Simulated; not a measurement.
# ZnCu2GeS4: unfolded bands, part 2 of 3

Aim: the bands of ZnCu2GeS4 unfolded onto the small cell's zone, to see what the superstructure does to them.

DFT, LDA, plane-wave PAW, default files, scalar-relativistic.

So far: Set-up; Effective bands.

### 2. Effective bands (continued)

Sums over each group's atoms; a table of it gives point samples, which can step over narrow peaks. The DOS of the group by E, zero at the valence-band maximum; 7 of 9 lines; values in states/eV:

```csv
E (eV),Cu3: Cu 3d,S5: S 3p,Zn2: Zn 3d,Ge1: Ge 4p,S5: S 3s,Ge1: Ge 4s,Cu3: Cu 4s
-16,0,0,0,0,0,0,0
-15,0.00274,0.0306,0.00123,0.00646,0.628,0.204,0.169
-14,9.8e-5,3.8e-4,6.2e-4,0.00799,0.0477,1.7e-4,0.0126
-13,0.0121,8.9e-4,0.00764,0.0527,0.478,5.8e-4,0.00482
-12,0,0,0,0,0,0,0
-11,0,0,0,0,0,0,0
-10,0,0,0,0,0,0,0
-9,0.107,2.21,0.383,0.00608,0.949,2.01,0.115
-8,0,0,0,0,0,0,0
-7,0.00523,0.0667,1.31,0.00308,0.0150,0.0161,0.00528
-6,0.281,3.25,0.159,0.490,0.120,0.0101,0.359
-5,0.563,3.83,0.172,0.699,0.107,0.00716,0.336
-4,4.40,7.18,0.0813,0.0701,0.0291,0.00465,0.0595
-3,0.335,1.19,0.0784,0.00764,0.0107,0.00115,0.00513
-2,10.5,1.12,0.0483,0.219,0.139,0.0292,0.0575
-1,3.36,2.07,0.0272,0.0793,0.144,0.0239,0.0368
0,0.0746,0.0917,0.00115,0.00117,6.5e-4,2.0e-4,2.2e-4
1,0.0664,0.520,0.00347,0.0158,0.0856,0.297,0.0217
2,0.0214,0.0805,5.9e-4,0.174,0.0367,0.0175,0.00152
3,0.0689,0.791,0.00401,1.35,0.376,0.0484,0.246
4,0.0341,0.655,0.00233,0.508,0.130,0.0146,0.358
```

Simulated valence spectra by photon energy, shown to 13 eV, since a deeper line would dwarf them at some energies; the 100 % can be that line's tail at the edge; this run's widths, added to any smearing of the DOS itself: Gaussian 0.1 eV, Lorentzian 0.05 eV plus 0.03 an eV of depth. The intensity by binding energy, zero at the valence-band maximum; values in % of the maximum within 13 eV:

```csv
binding energy (eV),21.2 eV,60 eV,100 eV,1486.7 eV,9251.7 eV
-1.0,0.526,0.320,0.329,0.319,0.330
-0.5,0.830,0.496,0.505,0.470,0.436
0.0,3.48,1.67,1.68,1.45,0.972
0.5,46.3,21.4,21.2,17.9,10.1
1.0,40.1,24.4,24.3,20.8,16.4
1.5,46.3,39.4,39.2,32.7,23.2
2.0,49.2,63.0,62.9,50.1,24.8
2.5,14.4,18.7,18.7,15.0,9.95
3.0,23.7,7.73,7.78,6.99,4.73
3.5,65.2,22.1,22.2,19.8,12.9
4.0,92.1,30.0,29.8,26.0,15.9
4.5,63.7,14.2,14.1,14.8,19.4
5.0,53.8,10.2,10.2,12.4,20.9
5.5,47.4,9.09,9.20,11.8,23.4
6.0,44.4,8.40,8.53,11.9,31.3
6.5,19.0,5.70,6.31,8.05,15.5
7.0,13.7,18.9,23.0,24.6,13.8
7.5,33.5,51.6,63.0,66.4,27.3
8.0,4.27,5.07,6.08,6.87,6.88
8.5,4.28,2.63,2.87,4.73,17.9
9.0,15.6,5.81,5.52,14.1,85.6
9.5,2.27,1.14,1.17,2.38,11.3
10.0,0.902,0.605,0.641,1.20,4.56
10.5,0.555,0.463,0.481,0.981,3.63
11.0,0.398,0.429,0.424,1.01,3.99
11.5,-,0.475,0.437,1.26,5.41
12.0,-,0.658,0.554,1.93,8.94
12.5,-,1.29,0.995,4.06,19.8
```

Maxima picked by a test of local sharpness, so broad peaks and shoulders can be missing; peaks within 0.45 eV of a curve's cut are left out. Valence peaks, by row, the first 40 of 61 rows:

```csv
photon energy (eV),binding energy (eV),height (% of the maximum within 13 eV),main shell,its share (%)
21.2,8.907,18.24,S 3p,93.8
21.2,7.357,47.68,Zn 3d,59.71
21.2,6.007,44.69,S 3p,86.97
21.2,5.407,51.3,S 3p,85.16
21.2,4.757,64.93,S 3p,86.58
21.2,3.907,100,S 3p,86.64
21.2,3.357,74.18,S 3p,87.81
21.2,2.157,64.17,Cu 3d,74.71
21.2,1.557,47.12,S 3p,56.04
21.2,1.357,47.15,S 3p,61.19
21.2,1.057,40.97,S 3p,69.91
21.2,0.5067,48.25,S 3p,79.64
60,25.76,13.04,Ge 3d,99.66
60,14.61,4.661,S 3s,80.32
60,13.41,13.3,S 3s,90.19
60,8.907,6.868,Zn 3d,28.89
60,7.357,77.64,Zn 3d,96.27
60,6.007,8.453,S 3p,52.24
60,5.357,9.879,S 3p,50.03
60,3.857,34.64,Cu 3d,68.21
60,3.357,23.79,Cu 3d,60.89
60,2.207,100,Cu 3d,98
60,1.757,44.86,Cu 3d,93.12
60,0.5567,22.5,Cu 3d,79.34
100,25.76,36.68,Ge 3d,99.89
100,13.41,9.522,S 3s,85.32
100,8.907,6.526,Zn 3d,37.48
100,7.357,94.88,Zn 3d,97.13
100,6.057,8.592,S 3p,49.43
100,5.357,9.973,S 3p,48.03
100,3.857,34.58,Cu 3d,68.4
100,3.357,23.92,Cu 3d,60.62
100,2.207,100,Cu 3d,98.1
100,1.757,44.75,Cu 3d,93.46
100,0.5567,22.38,Cu 3d,79.84
1487,25.76,83.75,Ge 3d,99.88
1487,14.61,16.32,S 3s,76.17
1487,13.41,43.74,S 3s,91.07
1487,8.907,16.6,Ge 4s,41.13
1487,7.357,100,Zn 3d,95.42
```

The intensity has structure finer than the step of the table below, so its rows give means over 2 eV, whole bins alone (the curve runs from -27.2 to 1.47 eV). Peaks (eV: height): Ge K-beta valence -13.4: 55.1, -5.2: 100.0; Ge K-beta valence, E along x -13.4: 53.7, -5.3: 104; Ge K-beta valence, E along y -13.4: 53.7, -5.3: 104; Ge K-beta valence, E along z -13.5: 58.0, -5.0: 94.5; Ge L3-N1 -14.6: 59.0, -8.9: 100.0.

Shapes are the site's partial DOS without matrix elements, which overweights lines from ligand s bands. Intensity against emission energy less the core level's binding energy, zero at the valence-band maximum; means over each step; 7 of 12 lines; values in % of the unpolarised maximum:

```csv
emission energy less the core level's binding energy (eV),Ge K-beta valence,"Ge K-beta valence, E along x","Ge K-beta valence, E along y","Ge K-beta valence, E along z",Ge L3-N1,Zn L-alpha,Cu L-alpha
-26,0.957,0.948,0.948,0.975,0.375,0.0824,0.0542
-24,1.25,1.24,1.24,1.28,0.525,0.104,0.0651
-22,1.76,1.73,1.73,1.81,0.797,0.134,0.0801
-20,2.73,2.68,2.68,2.83,1.40,0.182,0.102
-18,5.06,4.94,4.94,5.30,3.35,0.261,0.137
-16,13.7,13.3,13.3,14.6,20.8,0.437,0.236
-14,44.5,43.2,43.2,47.3,39.6,1.04,0.732
-12,30.1,29.6,29.6,31.0,10.2,1.53,0.537
-10,15.6,15.2,15.2,16.2,43.2,5.16,0.696
-8,32.1,30.8,30.8,34.7,51.8,55.9,1.51
-6,83.9,86.1,86.1,79.4,9.16,28.0,6.37
-4,70.7,70.6,70.6,70.8,6.27,5.72,30.3
-2,37.6,40.7,40.7,31.5,10.9,2.08,77.1
0,17.4,19.6,19.6,13.1,3.49,0.816,21.7
```

Shapes are the site's partial DOS without matrix elements, which overweights lines from ligand s bands. Emission peaks, by row:

```csv
line,energy (eV),height (%)
Ge K-beta valence,-13.46,55.13
Ge K-beta valence,-5.257,100
"Ge K-beta valence, E along x",-13.41,53.68
"Ge K-beta valence, E along x",-5.357,103.6
"Ge K-beta valence, E along y",-13.41,53.68
"Ge K-beta valence, E along y",-5.357,103.6
"Ge K-beta valence, E along z",-13.51,58.02
"Ge K-beta valence, E along z",-5.007,94.58
Ge L3-N1,-14.66,58.97
Ge L3-N1,-8.907,100
Ge L3-N1,-2.157,12.92
Zn L-alpha,-7.357,100
Cu L-alpha,-3.657,37.19
Cu L-alpha,-2.007,100
S K-beta,-8.807,12.93
S K-beta,-4.057,100
S K-beta,-1.007,42.36
"S K-beta, E along x",-8.857,13.48
"S K-beta, E along x",-4.057,102.1
"S K-beta, E along x",-0.9067,41.85
"S K-beta, E along y",-8.857,13.48
"S K-beta, E along y",-4.057,102.1
"S K-beta, E along y",-0.9067,41.85
"S K-beta, E along z",-8.807,11.86
"S K-beta, E along z",-3.957,96.39
"S K-beta, E along z",-1.157,44.32
"S L2,3",-13.46,100
"S L2,3",-8.907,8.519
"S L2,3",-1.407,5.47
```

Table of broadened DOS, unweighted empty DOS by E, zero at the valence-band maximum; read off at these points:

```csv
E (eV),"broadened DOS, unweighted empty DOS (states/eV/cell)"
-0.93,0
-0.83,0
-0.63,0
-0.53,0
-0.33,0
-0.23,9.9e-6
-0.13,5.2e-5
-0.03,2.4e-4
0.07,9.4e-4
0.17,0.00331
0.37,0.0280
0.47,0.0679
0.57,0.147
0.77,0.497
0.87,0.795
1.07,1.57
1.17,1.96
1.27,2.26
1.37,2.40
1.47,2.35
1.57,2.12
1.77,1.36
1.87,1.07
2.07,1.07
2.17,1.38
2.27,1.80
2.47,2.77
2.57,3.21
2.77,3.89
2.87,4.14
2.97,4.37
3.17,4.72
3.27,4.76
3.47,4.45
3.57,4.19
3.67,3.93
3.87,3.58
3.97,3.56
4.17,3.88
4.27,4.08
```

Valence density in the ac plane of the conventional cell at fractional y = 0.000, with atoms of Ge and Zn and Cu within 0.2 Å of it. It is the smooth field of the valence electrons, not physical close to the nuclei.

Values in e/Å³, 24 rows by 15 columns, each cell a mean:
```
16  4  1  0  0  0  0  0  0  0  0  0  0  1 10
 1  1  0  0  0  0  0  0  0  0  0  0  0  0  1
 0  0  0  0  0  0  0  0  0  0  0  0  0  0  0
 0  0  0  0  0  0  0  0  0  0  0  0  0  0  0
 0  0  0  0  0  1  2  7  4  1  0  0  0  0  0
 0  0  0  0  0  1 12 45 27  4  0  0  0  0  0
 0  0  0  0  0  1  8 28 17  3  0  0  0  0  0
 0  0  0  0  0  0  1  2  2  1  0  0  0  0  0
 0  0  0  0  0  0  0  0  0  0  0  0  0  0  0
 0  0  0  0  0  0  0  0  0  0  0  0  0  0  0
 4  1  0  0  0  0  0  0  0  0  0  0  0  1  3
34  7  1  0  0  0  0  0  0  0  0  0  0  2 20
19  4  1  0  0  0  0  0  0  0  0  0  0  2 12
 1  1  0  0  0  0  0  0  0  0  0  0  0  0  1
 0  0  0  0  0  0  0  0  0  0  0  0  0  0  0
 0  0  0  0  0  0  0  0  0  0  0  0  0  0  0
 0  0  0  0  0  1  2  7  4  1  0  0  0  0  0
 0  0  0  0  0  1 12 45 27  4  0  0  0  0  0
 0  0  0  0  0  1  8 28 17  3  0  0  0  0  0
 0  0  0  0  0  0  1  2  2  1  0  0  0  0  0
 0  0  0  0  0  0  0  0  0  0  0  0  0  0  0
 0  0  0  0  0  0  0  0  0  0  0  0  0  0  0
 3  1  0  0  0  0  0  0  0  0  0  0  0  1  2
28  6  1  0  0  0  0  0  0  0  0  0  0  2 17
```
Columns run along a (5.3 Å), rows up along c (10.6 Å), edges of the conventional cell, whose origin can differ from the input's. Atoms in or near the plane, at fractional coordinates: Ge at (0.00, 0.50), Zn at (0.00, 0.00), Cu at (0.50, 0.75), Cu at (0.50, 0.25).

Electrostatic potential energy in the ac plane of the conventional cell at fractional y = 0.000, with atoms of Ge and Zn and Cu within 0.2 Å of it. With pseudopotentials it is smooth inside the atoms' cores, unlike the true potential.

Ten even steps from '_' (-40 eV) to '@' (12 eV), each cell a mean:
```
__::**@@@@@@@@@@@@@@@@@@##==..
==**%%@@@@@@@@@@@@@@@@@@@@##++
%%@@@@@@@@@@@@@@@@@@@@@@@@@@@@
@@@@@@@@@@@@%%%%%%@@@@@@@@@@@@
@@@@@@@@@@##==..::**%%@@@@@@@@
@@@@@@@@@@++______::##@@@@@@@@
@@@@@@@@@@**..____--%%@@@@@@@@
@@@@@@@@@@%%**==++##@@@@@@@@@@
@@@@@@@@@@@@@@@@@@@@@@@@@@@@@@
####%%@@@@@@@@@@@@@@@@@@@@%%##
::==##%%@@@@@@@@@@@@@@@@%%++--
__::++%%@@@@@@@@@@@@@@@@**--..
..::++%%@@@@@@@@@@@@@@@@##--..
==++##@@@@@@@@@@@@@@@@@@%%**==
%%%%@@@@@@@@@@@@@@@@@@@@@@%%%%
@@@@@@@@@@@@%%%%%%@@@@@@@@@@@@
@@@@@@@@@@##==..::**%%@@@@@@@@
@@@@@@@@@@++______::##@@@@@@@@
@@@@@@@@@@**..____--%%@@@@@@@@
@@@@@@@@@@%%**==++##@@@@@@@@@@
@@@@@@@@@@@@@@@@@@@@@@@@@@@@@@
##%%@@@@@@@@@@@@@@@@@@@@@@%%%%
--==##@@@@@@@@@@@@@@@@@@%%**--
__::++%%@@@@@@@@@@@@@@@@##--__
```
Columns run along a (5.3 Å; values clipped at the 3rd and 97th percentile), rows up along c (10.6 Å), edges of the conventional cell, whose origin can differ from the input's. Atoms in or near the plane, at fractional coordinates: Ge at (0.00, 0.50), Zn at (0.00, 0.00), Cu at (0.50, 0.75), Cu at (0.50, 0.25).

ELF in the ac plane of the conventional cell at fractional y = 0.000, with atoms of Ge and Zn and Cu within 0.2 Å of it. It is the smooth field of the valence electrons, not physical close to the nuclei.

Values, 24 rows by 15 columns, each cell a mean:
```
0.01 0.07 0.17 0.18 0.16 0.09 0.04 0.02 0.03 0.07 0.13 0.19 0.18 0.12 0.03
0.13 0.17 0.22 0.30 0.32 0.22 0.11 0.06 0.08 0.18 0.29 0.33 0.26 0.19 0.15
0.16 0.19 0.30 0.43 0.44 0.33 0.19 0.13 0.15 0.26 0.40 0.45 0.37 0.24 0.17
0.08 0.13 0.25 0.37 0.37 0.26 0.18 0.16 0.16 0.20 0.32 0.38 0.31 0.18 0.10
0.02 0.05 0.12 0.21 0.22 0.19 0.23 0.33 0.27 0.19 0.19 0.23 0.17 0.08 0.03
0.01 0.03 0.07 0.14 0.16 0.19 0.41 0.75 0.59 0.25 0.17 0.16 0.10 0.04 0.02
0.02 0.05 0.13 0.21 0.19 0.18 0.33 0.60 0.49 0.23 0.17 0.21 0.17 0.08 0.03
0.05 0.12 0.28 0.40 0.35 0.21 0.18 0.22 0.21 0.19 0.28 0.39 0.35 0.19 0.07
0.16 0.24 0.40 0.52 0.52 0.36 0.20 0.15 0.17 0.28 0.45 0.54 0.47 0.32 0.19
0.31 0.36 0.46 0.50 0.47 0.35 0.19 0.11 0.14 0.27 0.43 0.49 0.49 0.41 0.33
0.19 0.29 0.39 0.40 0.29 0.18 0.09 0.04 0.06 0.13 0.24 0.36 0.41 0.35 0.23
0.03 0.13 0.32 0.31 0.17 0.07 0.03 0.02 0.02 0.05 0.12 0.26 0.34 0.24 0.04
0.06 0.18 0.34 0.33 0.20 0.09 0.04 0.02 0.03 0.07 0.15 0.29 0.36 0.28 0.09
0.28 0.34 0.43 0.44 0.36 0.24 0.12 0.06 0.09 0.19 0.31 0.41 0.45 0.39 0.30
0.27 0.34 0.45 0.52 0.51 0.39 0.21 0.13 0.16 0.30 0.47 0.53 0.49 0.40 0.30
0.11 0.19 0.37 0.49 0.47 0.31 0.19 0.16 0.16 0.22 0.40 0.51 0.44 0.27 0.14
0.04 0.10 0.22 0.32 0.27 0.19 0.23 0.33 0.27 0.18 0.21 0.31 0.28 0.15 0.05
0.02 0.04 0.09 0.16 0.17 0.19 0.41 0.75 0.59 0.25 0.16 0.17 0.13 0.06 0.02
0.01 0.03 0.08 0.15 0.17 0.18 0.33 0.60 0.49 0.23 0.17 0.17 0.11 0.05 0.02
0.04 0.08 0.17 0.27 0.27 0.20 0.18 0.22 0.21 0.18 0.23 0.28 0.22 0.11 0.05
0.11 0.16 0.29 0.41 0.42 0.30 0.19 0.15 0.16 0.24 0.37 0.43 0.36 0.22 0.13
0.17 0.18 0.27 0.39 0.42 0.31 0.17 0.11 0.13 0.24 0.38 0.42 0.34 0.22 0.17
0.08 0.14 0.19 0.24 0.25 0.17 0.08 0.04 0.06 0.13 0.22 0.27 0.22 0.17 0.10
0.00 0.04 0.16 0.17 0.13 0.07 0.03 0.02 0.02 0.05 0.11 0.16 0.18 0.10 0.01
```
Columns run along a (5.3 Å), rows up along c (10.6 Å), edges of the conventional cell, whose origin can differ from the input's. Atoms in or near the plane, at fractional coordinates: Ge at (0.00, 0.50), Zn at (0.00, 0.00), Cu at (0.50, 0.75), Cu at (0.50, 0.25).

The spectra weight each projected shell by its atomic cross section (Dirac–Hartree–Slater) and angular factor, for linear light with the analyser at 10° from the polarisation. Broadening, on top of any smearing of the DOS itself: a Gaussian of 0.1 eV and a Lorentzian of 0.05 eV plus 0.03 times the binding energy (full widths), Fermi edge at 300 K. Curves are cut 10 eV under the photon energy, above any shell that the free atom's threshold puts out of reach, or at the lower edge of the window: 11.2 eV at 21.2 eV, 27.3 eV at 60 eV, 27.3 eV at 100 eV, 27.3 eV at 1486.7 eV and 27.3 eV at 9251.7 eV. A star in tables and legends marks shells that hold the states left over by the projection (1.0 % of the filled ones), a stand-in for orbitals that the files don't project on. Dipole terms alone, which is rough above 3 keV; no background, satellites or final-state effects.

How the area divides among the shells (%):

```csv
shell,21.2 eV,60 eV,100 eV,1486.7 eV,9251.7 eV
Ge 4s,0.0,0.5,0.3,2.2,15.8
Ge 4p,4.2,0.1,0.1,1.6,2.5
Ge 3d,0.0,7.3,17.9,29.8,6.0
Zn 4s,0.0,0.2,0.1,0.7,4.8
Zn 3d,5.1,21.1,22.6,17.0,3.0
Cu 4s,0.1,0.2,0.1,0.8,5.2
Cu 3d,16.3,49.9,43.4,23.9,4.0
S 3s,0.0,7.6,4.4,15.9,55.1
S 3p,74.0,13.1,11.0,8.0,3.4
```

Cross sections used, in Mb an electron:

```csv
shell,21.2 eV,60 eV,100 eV,1486.7 eV,9251.7 eV
Ge 4s,0.0022,0.075,0.047,7.4e-4,1.6e-5
Ge 4p,0.73,0.023,0.016,3.6e-4,2.3e-6
Ge 3d,-,0.46,0.77,0.0019,1.7e-6
Zn 4s,0.018,0.040,0.026,4.0e-4,7.9e-6
Zn 3d,0.39,0.93,0.78,0.0011,8.4e-7
Cu 4s,0.027,0.028,0.018,2.8e-4,5.4e-6
Cu 3d,0.80,1.0,0.72,8.0e-4,5.7e-7
S 3s,-,0.19,0.12,9.8e-4,1.0e-5
S 3p,1.1,0.18,0.13,2.5e-4,5.0e-7
```

States with weight above 0.08 nearest the zero at Γ of the zone, within the window kept, -9.2 to 5.2 eV (levels that the program groups as degenerate share a row):

```csv
E (eV),"weight, total"
-3.73,0.53
-3.22,0.61
-2.32,0.47
-2.23,0.49
-0.32,0.74
0.00,1.49
0.36,0.66
1.85,0.17
3.17,0.34
3.68,0.71
```

States with weight above 0.08 nearest the zero at X of the zone, within the window kept, -9.2 to 5.2 eV (levels that the program groups as degenerate share a row):

```csv
E (eV),"weight, total"
-3.22,1.01
-2.32,0.50
-2.23,0.49
-0.32,0.23
0.00,0.46
0.37,0.21
1.85,0.76
3.17,0.45
3.53,0.34
3.68,0.12
```

States with weight above 0.08 nearest the zero at U of the zone, within the window kept, -9.2 to 5.2 eV (levels that the program groups as degenerate share a row):

```csv
E (eV),"weight, total"
-3.29,0.42
-2.28,0.08
-2.12,0.44
-2.05,0.45
-1.38,0.33
-0.98,0.26
-0.18,0.26
1.25,0.28
2.77,0.43
3.31,0.22
```

States with weight above 0.08 nearest the zero at K of the zone, within the window kept, -9.2 to 5.2 eV (levels that the program groups as degenerate share a row):

```csv
E (eV),"weight, total"
-2.34,0.45
-2.26,0.32
-2.19,0.24
-1.92,0.39
-1.65,0.41
-1.49,0.52
-1.27,0.08
1.50,0.16
2.52,0.54
2.85,0.19
```

At this lattice the functional leaves a pressure of -3.5 GPa, which narrows the bands against the functional's own equilibrium.

Measured cost of this study's runs, whether or not they are used above (LDA, ZnCu2GeS4, 8 atoms, cutoff 420 eV), all on 4 threads of Intel Xeon 6975P-C (Granite Rapids), shared host:

| run | k-mesh | dense mesh | wall time |
| --- | --- | --- | --- |
| SCF, states at listed k-points, bands and DOS | 8×8×8 | 10×10×10 | 25 s |
| SCF and states at listed k-points (altered settings) | 4×4×4 | – | 4 s |

(Continued in part 3 of 3.)

[Logs are printed without paths, hosts, clocks, repeated set-up lines and the standing remarks that a program may print on its own settings, such as how far it seeks lower states.]

[Hosts, paths, dates, database ids (printed as entryN), source tags and the programs' standing remarks are cut or masked in the printed files.]

[Maps of the electrostatic potential energy from the program leave out the sawtooth potential of an applied field or a dipole correction, so their vacuum need not be flat; work functions include it.]
